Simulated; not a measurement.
# Lattice dynamics of LaNi2Ge2 (I4/mmm), part 2 of 2

Wanted: phonon frequencies of LaNi2Ge2 (I4/mmm) and what follows from them.

DFT PBEsol, scalar-relativistic, plane waves, PAW.

So far. Step 3 (Tight relaxation): The largest force component left is 0.17 meV/Å and the pressure is 0.004 GPa, within the tolerances set. The cell now holds 16.89 Å³/atom. The relaxed cell has a = 4.150, c = 9.805 Å (conventional setting).

## 4. Zone-centre response

The zone centre comes first: it holds the modes that light can see, as far as symmetry allows. No field response is asked, since the mesh shows no gap.

input.yaml reads:

```yaml
crystal:
  lattice:
    - [-2.0750596038, 2.0750596038, 4.9025158385]
    - [2.0750596038, -2.0750596038, 4.9025158385]
    - [2.0750596038, 2.0750596038, -4.9025158385]
  atoms:
    - { symbol: La, position: [0.0, 0.0, 0.0] }
    - { symbol: Ni, position: [0.25, 0.75, 0.5] }
    - { symbol: Ni, position: [0.75, 0.25, 0.5] }
    - { symbol: Ge, position: [0.6348341582, 0.6348341582, 0.0] }
    - { symbol: Ge, position: [0.3651658418, 0.3651658418, 0.0] }
kpoints:
  mp_grid: { grid: [12, 12, 12] }
hamiltonian:
  xc: pbesol
scf:
  occupations: { method: methfessel_paxton, width: 0.15 }
output:
  eigenvalues: true
phonons:
  method: dfpt
```

On the command line:

```bash
$ dft run input.yaml --threads 16 --pin off --max-ram 61440MiB --backend cuda --events-out ev --progress --plain --runs-dir out
```

Numbers of over 12 decimals in the logs are rounded to 6 here.

The program printed:

```text
zone centre: on kpoints.mp_grid the ground state, and the responses unless they are solved on pairs of k-points, stand on 280 of the mesh's 1728 k-points, reduced under 4 symmetry operations, with k and −k counted as one. Each operation leaves every solved displacement unchanged or reverses it
[...]
GPU FFT provider: cuFFT
GPU libraries: cuBLAS 13.8.1, cuFFT 12.4.0, cuSOLVER 12.3.2
[...]
Crystal: 5 atoms, lattice volume = 84.438 Å³
Basis set: ecut = 420 eV, 1661 PW (Γ), exchange–correlation on 80×80×80 points (8 copies of the dense FFT grid, shifted against one another)
Bands: 45, of which v1, the nominal top of the filled ones, is band 38 counted from 1 (37 counted from 0)
Symmetry: 16 space group operations
k-points: 280 of 1728 (irreducible under 4 space group operations, time reversal used)
[...]
GPU buffer pool allocated for 64000 grid points (all kernels)
[...]
SCF iter   1: F=—  HF=-26281.869505 eV  |F-HF|=—  |Δ(HF+E_count)|=         —  Δρ=1.41e-2  dr2=1.04e-1  ethr=1.77e-3  ⟨swp⟩=4.8  Hψ=46762  notcnv=0
[...]
SCF iter  12: F=-26281.856870 eV  HF=-26281.856870 eV  |F-HF|=7.28e-12  |Δ(HF+E_count)|=  7.28e-12  S|Δr|=    0.00e0  Δρ=5.52e-8  dr2=2.03e-12  ethr=1.00e-12  ⟨swp⟩=5.9  Hψ=56402  notcnv=0
SCF 1 converged in 12 iterations: F = -26281.856870 eV  dr2 = 2.03e-12
[...]
NSCF: frozen V_eff on 163 k-points, pencils in batches of 32, up to order 180
[...]
NSCF: frozen V_eff on 163 k-points
[...]
DFPT response loops at q = (0, 0, 0) (fractional): preconditioner auto → Kerker (q_TF=auto, 2.675 Å⁻¹) (partly filled bands, converged f_vac=0.000); β = 1.00, the filter's whole step (`scf.mixing.beta` (0.50) is not read by the response loops under this deck's `scf.mixing.preconditioner`; to damp them name `kerker` or `kerker_dos`, under which they read `scf.mixing.beta`, and type it under 1.00, their step now; both keys bind the ground state too); Anderson in place of MSR1; while a model of the screening serves, it and β = 1 on shorter waves in the place of filter and β
SCF converged after 12 iterations
[...]
Free energy (F): -26281.856870 eV
[...]
Internal energy: -26281.855024 eV  (E = F + TS)
E sigma→0 (E₀):  -26281.856408 eV
Entropy (-TS):   -0.001846 eV (-0.369 meV/atom)
Fermi energy:    14.237571 eV
[...]
--- Band table (eV; the first three rows and the last of 280) ---
  k-point 0: bands = [... 34 lower, 12.9767, 13.0195, 13.4783, 13.8031, 15.6937, 15.6937, 16.1994, 16.8986, ... 3 higher]
  k-point 1: bands = [... 34 lower, 12.9524, 13.0067, 13.6048, 13.7989, 15.1880, 15.8741, 16.4141, 16.8989, ... 3 higher]
  k-point 2: bands = [... 34 lower, 12.9372, 13.2083, 13.7132, 13.8270, 14.5355, 16.2616, 16.7460, 16.8923, ... 3 higher]
  k-point 279: bands = [... 34 lower, 13.4822, 13.4822, 14.6387, 15.3306, 16.3025, 16.4528, 16.6818, 16.6818, ... 3 higher]
--- Phonons (Γ-DFPT): 6 representative perturbations + reference (Σ response iterations 34) ---
  ASR residual: 4.638e-5 → 0.000e0 eV/Å²; symmetrization residual: 1.242e-9 eV/Å²
  ASR residual per site (eV/Å²): 1.49e-5 4.64e-5 4.64e-5 6.15e-6 6.15e-6
  Γ frequencies (cm⁻¹): 0.00 0.00 0.00 15.87 15.87 131.49 131.49 131.63 163.22 198.76 217.83 242.63 242.63 244.14 244.14
  non-analytic LO–TO correction: not included (Born effective charges unavailable; polar crystals: no LO–TO splitting at Γ)
```

Wall time 8.9 s (1 × NVIDIA GB200 with 16 threads of Arm Neoverse V2, shared host); peak memory 5 GiB; 37 s of CPU time.

Reading the cycles: dr2 is the Hartree energy of the density residual (eV), the measure of convergence; HF is the Harris–Foulkes estimate of the energy, which meets the free energy F at convergence.

Numbers from this step:

```yaml
sum_rule_residual_before_enforcement: 4.64e-5 eV/Å²
point_group: 4/mmm
highest_optical_mode_at_the_zone_centre_no_lo_to_term: 244.1 cm⁻¹
lowest_optical_zone_centre_mode: 15.87 cm⁻¹
```

Patterns of degenerate modes are one choice out of their space. The modes at Γ (shares of kinetic energy by element, %):

```
mode  frequency (cm⁻¹)  symmetry  La %  Ni %  Ge %
   1               0.0  acoustic    35    29    36
   2               0.0  acoustic    35    29    36
   3               0.0  acoustic    35    29    36
   4              15.9        Eg     0    63    37
   5              15.9        Eg     0    63    37
   6             131.5        Eu    65    22    13
   7             131.5        Eu    65    22    13
   8             131.6       A2u    65    12    23
   9             163.2       B1g     0   100     0
  10             198.8       A1g     0     0   100
  11             217.8       A2u     0    59    41
  12             242.6        Eg     0    37    63
  13             242.6        Eg     0    37    63
  14             244.1        Eu     1    48    51
  15             244.1        Eu     1    48    51
```

Displacements in mode 5 (15.9 cm⁻¹), the largest set to 1:
```
La1  0.00  0.00  0.00
Ni2 -0.10 -1.00  0.00
Ni3  0.10  1.00  0.00
Ge4  0.07 -0.68  0.00
Ge5 -0.07  0.68  0.00
```

Displacements in mode 7 (131.5 cm⁻¹), the largest set to 1:
```
La1  0.00  1.00  0.00
Ni2  0.00 -0.64  0.00
Ni3  0.00 -0.64  0.00
Ge4  0.00 -0.44  0.00
Ge5  0.00 -0.44  0.00
```

Before it was imposed, the acoustic sum rule was missed by 4.6e-5 eV/Å². Small misses are needed for a sound result but don't prove that mesh and cutoff are converged. The lowest optical mode is real, 15.9 cm⁻¹.

## 5. The dispersion

Stability and thermal properties need the whole zone. Linear response on a 4×4×4 q mesh gives force constants as far as a supercell of that size would.

Edit input.yaml of step 4 so:

```diff
@@ -21 +21,8 @@
   method: dfpt
+  qmesh: [4, 4, 4]
+  temperatures: { t_max: 1000, t_step: 50 }
+  qpath:
+    path:
+      - [[0.0, 0.0, 0.0], [0.0, 0.0, 0.5], [-0.08957631, 0.08957631, 0.5], [-0.29478815, 0.29478815, 0.29478815], [0.0, 0.0, 0.0], [0.5, 0.5, -0.5], [0.29478815, 0.70521185, -0.29478815], [0.0, 0.5, 0.0], [0.25, 0.25, 0.25], [0.5, 0.5, -0.08957631], [0.5, 0.5, -0.5]]
+      - [[0.0, 0.0, 0.5], [0.25, 0.25, 0.25]]
+    npoints: 10
```

The program printed:

```text
[...]
GPU FFT provider: cuFFT
GPU libraries: cuBLAS 13.8.1, cuFFT 12.4.0, cuSOLVER 12.3.2
[...]
Crystal: 5 atoms, lattice volume = 84.438 Å³
Basis set: ecut = 420 eV, 1661 PW (Γ), exchange–correlation on 80×80×80 points (8 copies of the dense FFT grid, shifted against one another)
Bands: 45, of which v1, the nominal top of the filled ones, is band 38 counted from 1 (37 counted from 0)
Symmetry: 16 space group operations
k-points: 163 of 1728
[...]
GPU buffer pool allocated for 64000 grid points (all kernels)
[...]
SCF iter   1: F=—  HF=-26281.869636 eV  |F-HF|=—  |Δ(HF+E_count)|=         —  Δρ=1.40e-2  dr2=1.03e-1  ethr=1.77e-3  ⟨swp⟩=4.9  Hψ=26141  notcnv=0
[...]
SCF iter  11: F=-26281.856870 eV  HF=-26281.856870 eV  |F-HF|=0.00e0  |Δ(HF+E_count)|=  2.55e-11  S|Δr|=    0.00e0  Δρ=7.19e-8  dr2=4.34e-12  ethr=1.00e-12  ⟨swp⟩=10.6  Hψ=39778  notcnv=0
SCF 1 converged in 11 iterations: F = -26281.856870 eV  dr2 = 4.34e-12
[...]
phonons: the bands overlap, so this run is a metal and interpolates without the dipole-dipole term. If the crystal is really an insulator or semiconductor, its LO-TO splitting is missing
[...]
SCF converged after 11 iterations
[...]
Free energy (F): -26281.856870 eV
[...]
Internal energy: -26281.855024 eV  (E = F + TS)
E sigma→0 (E₀):  -26281.856408 eV
Entropy (-TS):   -0.001846 eV (-0.369 meV/atom)
Fermi energy:    14.237572 eV
[...]
--- Band table (eV; the first three rows and the last of 163) ---
  k-point 0: bands = [... 34 lower, 12.9767, 13.0195, 13.4783, 13.8031, 15.6937, 15.6937, 16.1994, 16.8986, ... 3 higher]
  k-point 1: bands = [... 34 lower, 12.9524, 13.0067, 13.6048, 13.7989, 15.1880, 15.8741, 16.4141, 16.8989, ... 3 higher]
  k-point 2: bands = [... 34 lower, 12.9372, 13.2083, 13.7132, 13.8270, 14.5355, 16.2616, 16.7460, 16.8923, ... 3 higher]
  k-point 162: bands = [... 34 lower, 13.4822, 13.4822, 14.6387, 15.3306, 16.3025, 16.4528, 16.6818, 16.6818, ... 3 higher]
[...]
ASR residual: 5.639e-5 → 0.000e0 eV/Å²; symmetrization residual: 6.441e-10 eV/Å²
  ASR residual per site (eV/Å²): 2.74e-5 5.64e-5 5.64e-5 1.16e-5 1.16e-5
[...]
--- Phonons (arbitrary-q DFPT): 13 irreducible q on the 4×4×4 mesh ---
  q = [0.0000, 0.0000, 0.0000] (star 1, of the zone-centre solve; hermiticity 1.38e-10, symmetrization 1.99e-13): -0.00 -0.00 0.00 15.87 15.87 131.49 131.49 131.63 163.22 198.76 217.83 242.63 242.63 244.14 244.14
  q = [0.0000, 0.0000, 0.2500] (star 4, 6 solved perturbations in 3912 linear systems a pass and spin channel, the states on 510 of 1728 k-point pairs; hermiticity 2.55e-10, symmetrization 9.04e-13): 61.25 72.19 87.30 91.00 99.06 113.30 122.55 124.50 173.22 189.82 213.50 234.17 234.58 237.81 241.71
[...]
sum rule: each row above includes the acoustic sum rule's correction from the zone centre's row sums; it moved no ω² by more than (0.51 cm⁻¹)²
  mesh force constants: q→R imaginary residual 1.39e-18; ASR residual 5.639e-5 → 0.000e0 eV/Å²; symmetrization residual 7.105e-15 eV/Å²
  interpolated dispersion: 112 rows × 15 modes
  density of states and harmonic sums: on the 16×16×24 q-mesh, interpolated from the force constants of a 4×4×4 supercell (no non-analytic term)
  largest difference from the sums on the solved wave vectors: F 1.85e-2 eV, S 2.51e-5 and C_V 6.58e-6 eV/K
  zero-point energy: 0.141227 eV/cell   skipped modes (ω ≤ 0): 52, of them read as no rigid motion or as one in doubt: 49 (3.255e-2 modes/cell left out, lowest -19.94 cm⁻¹)   left out of the sums: 2.20e-3 of the cell's modes: C_V's classical limit lies that fraction below 3 k_B per atom; for a crystal, a wire or a layer, F and S can be off by more, and a phonons.interpolated_qmesh denser along its periods is the remedy for the sampling
```

Wall time 41 s (1 × NVIDIA GB200 with 16 threads); peak memory 5.9 GiB; 1.7 min of CPU time.

Numbers from this step:

```
sum-rule residual before enforcement                    : 5.64e-5 eV/Å²
lowest frequency on the path                            : -19.74 cm⁻¹
highest frequency on the path or at a solved wavevector : 246.2 cm⁻¹
lowest mode on the q mesh (acoustic modes at Γ apart)   : -12.14 cm⁻¹
```

Frequencies (cm⁻¹) solved at each irreducible wavevector; negative means imaginary. Frequencies by wavevector, by row:

```
q in reciprocal lattice units  star  mode 1  mode 2  mode 3  mode 4  mode 13  mode 14  mode 15
                        0 0 0     1       0       0       0    15.9    242.6    244.1    244.1
                     0 0 0.25     4    61.2    72.2    87.3      91    234.6    237.8    241.7
                     0 0 -0.5     2    71.8    99.5   104.3   107.8    226.3      227    231.3
                     0 0.25 0     8    24.1    45.6    49.7      80      239    241.9    243.5
                  0 0.25 0.25    16    66.3    79.7    98.6   102.2    219.4    236.1    238.2
                     0 -0.5 0     4    21.4    27.2    83.6    93.4    223.9    240.4    241.4
                  0 -0.5 0.25     8    55.2    75.6    83.7      95    232.7    238.3    241.5
               0.25 0.25 0.25     2    78.3    99.2     103     103    228.9    229.1    229.1
              0.25 0.25 -0.25     2   -12.1   -12.1    62.8    62.8    243.1    246.1    246.1
               0.25 -0.5 -0.5     8    23.5    64.9    74.1    75.6    239.8    242.9    244.1
              0.25 -0.25 0.25     4    17.2    30.9    86.2    94.9    222.3    239.4    241.3
              0.25 -0.25 -0.5     4    50.9    75.6    78.6    99.5    234.6    236.2    241.9
               -0.5 -0.5 -0.5     1    17.2    17.2    90.9    90.9    243.4    246.1    246.1
```

Interpolated from a 4×4×4 q mesh. Phonon branches along the path, in cm⁻¹:

```
    point  branch 1  branch 2  branch 3  branch 4  branch 12  branch 13  branch 14  branch 15
        Γ         0         0         0        16        243        243        244        244
  halfway        61        72        87        91        234        235        238        242
        X        72       100       104       108        225        226        227        231
  halfway        70        98       104       107        223        227        227        233
        Y        66        96       103       106        219        226        228        236
  halfway        55        71        98        99        220        226        237        240
        S       -10        52        83        92        218        228        240        242
  halfway        27        43        49       100        235        236        242        242
        Γ         0         0         0        16        243        243        244        244
  halfway       -12       -12        63        63        243        243        246        246
        Z        17        17        91        91        243        243        246        246
  halfway        26        53        79        86        237        242        243        244
       S1       -10        52        83        92        218        228        240        242
  halfway         7        40        84        94        221        224        240        242
        N        21        27        84        93        219        224        240        241
  halfway        68        80       100       100        219        219        236        238
        P        78        99       103       103        228        229        229        229
  halfway        74        98       103       105        224        228        228        233
       Y1        66        96       103       106        219        226        228        236
  halfway        52        57        72        97        235        237        239        243
        Z        17        17        91        91        243        243        246        246
jump to X        72       100       104       108        225        226        227        231
  halfway        75       101       102       106        226        227        228        231
        P        78        99       103       103        228        229        229        229
```

Tetrahedra on a 16×16×24 mesh, mean over bins of 5 cm-1. Interpolated from a 4×4×4 q mesh. The phonon density of states by wavenumber; read off at these points:

```
wavenumber (cm⁻¹)  phonon density of states (1/cm⁻¹/cell)
              -22                                       0
               -8                                 0.00143
                2                                 0.00208
               18                                  0.0127
               28                                  0.0204
               42                                  0.0273
               52                                  0.0531
               68                                  0.0473
               82                                  0.0459
               92                                  0.0685
              102                                   0.141
              108                                  0.0971
              118                                   0.146
              132                                  0.0592
              142                                  0.0515
              158                                  0.0271
              168                                  0.0645
              172                                  0.0295
              182                                  0.0136
              198                                  0.0458
              208                                  0.0330
              218                                   0.141
              222                                  0.0996
              232                                   0.107
              242                                   0.263
              248                                  0.0177
```

The partial phonon density of states has structure finer than the step of the table below, so its rows give means over 10 cm⁻¹, whole bins alone (the curve runs from -29.3 to 264 cm⁻¹). Peaks (cm⁻¹: height): Ge 116.2: 0.0302, 215.7: 0.0886, 241.5: 0.153; La 103.3: 0.0768, 116.2: 0.0699; Ni 116.2: 0.0410, 166.0: 0.0624, 215.7: 0.0757, 241.5: 0.115.

Phonopy on the run's constants, 15x15x19 mesh, Gaussian sigma 2.1 cm-1. Interpolated from a 4×4×4 q mesh. Partial phonon density of states against wavenumber; means over each step; values in 1/cm⁻¹/cell:

```
wavenumber (cm⁻¹)       Ge       La       Ni
              -20   2.3e-4   8.3e-5   2.8e-4
              -10   7.9e-4   2.6e-4  0.00101
                0   3.3e-4   9.8e-5   4.4e-4
               10  0.00238   3.7e-4  0.00334
               20  0.00659   9.6e-4  0.00943
               30  0.00800  0.00142   0.0112
               40  0.00953  0.00255   0.0121
               50   0.0178  0.00605   0.0201
               60   0.0202  0.00685   0.0212
               70   0.0216  0.00732   0.0207
               80   0.0185  0.00948   0.0184
               90   0.0194   0.0225   0.0200
              100   0.0264   0.0660   0.0252
              110   0.0264   0.0557   0.0287
              120   0.0215   0.0553   0.0314
              130   0.0155   0.0338   0.0216
              140   0.0110   0.0173   0.0202
              150  0.00670  0.00412   0.0155
              160  0.00855   6.0e-4   0.0328
              170  0.00782   6.3e-4   0.0378
              180  0.00781   5.0e-4   0.0114
              190   0.0231  0.00110  0.00425
              200   0.0297  0.00144  0.00833
              210   0.0396   9.9e-4   0.0320
              220   0.0642  0.00134   0.0510
              230   0.0571  0.00127   0.0438
              240    0.116  0.00186   0.0880
              250   0.0129   2.8e-4  0.00959
```

Symmetry leaves 13 wavevectors to solve. The lowest mode among them, the acoustic zeros apart, lies at q = (0.25, 0.25, -0.25) and is imaginary, 12.1i cm⁻¹, so the energy falls along it. Between them the interpolated path dips to 20i cm⁻¹.

## 6. Outcome

```json
{
  "space group after relaxation (within 0.01 Å)": "I4/mmm",
  "volume per atom": "16.9 Å³",
  "electronic character": "no gap on this mesh",
  "highest optical mode at the zone centre (no LO-TO term)": "244 cm⁻¹",
  "lowest optical zone-centre mode": "15.9 cm⁻¹",
  "lowest mode on the q mesh (acoustic modes at Γ apart)": "-12.1 cm⁻¹",
  "highest frequency on the path or at a solved wavevector": "246 cm⁻¹",
  "imaginary modes on the 4×4×4 q mesh": "yes"
}
```

Modes are clearly imaginary (beyond 10i cm⁻¹) at 1 of the 13 irreducible wavevectors, most at q = (0.25, 0.25, -0.25) (12.1i cm⁻¹), so this structure is not a minimum of the energy. The optical modes at Γ span 16 to 244 cm⁻¹. With no gap, or one that is small against the smearing, the frequencies hang on the k mesh and the smearing, most of all near Kohn anomalies. The phonon runs are without spin polarisation, although the cell has an odd electron count. Spin-orbit coupling is left out, which can matter for the heavy elements here. These are harmonic frequencies at zero temperature: anharmonic shifts, linewidths and thermal expansion are left out.

[Logs are printed without paths, hosts, clocks, repeated set-up lines and the standing remarks that a program may print on its own settings, such as how far it seeks lower states.]

[Hosts, paths, dates, database ids (printed as entryN), source tags and the programs' standing remarks are cut or masked in the printed files.]
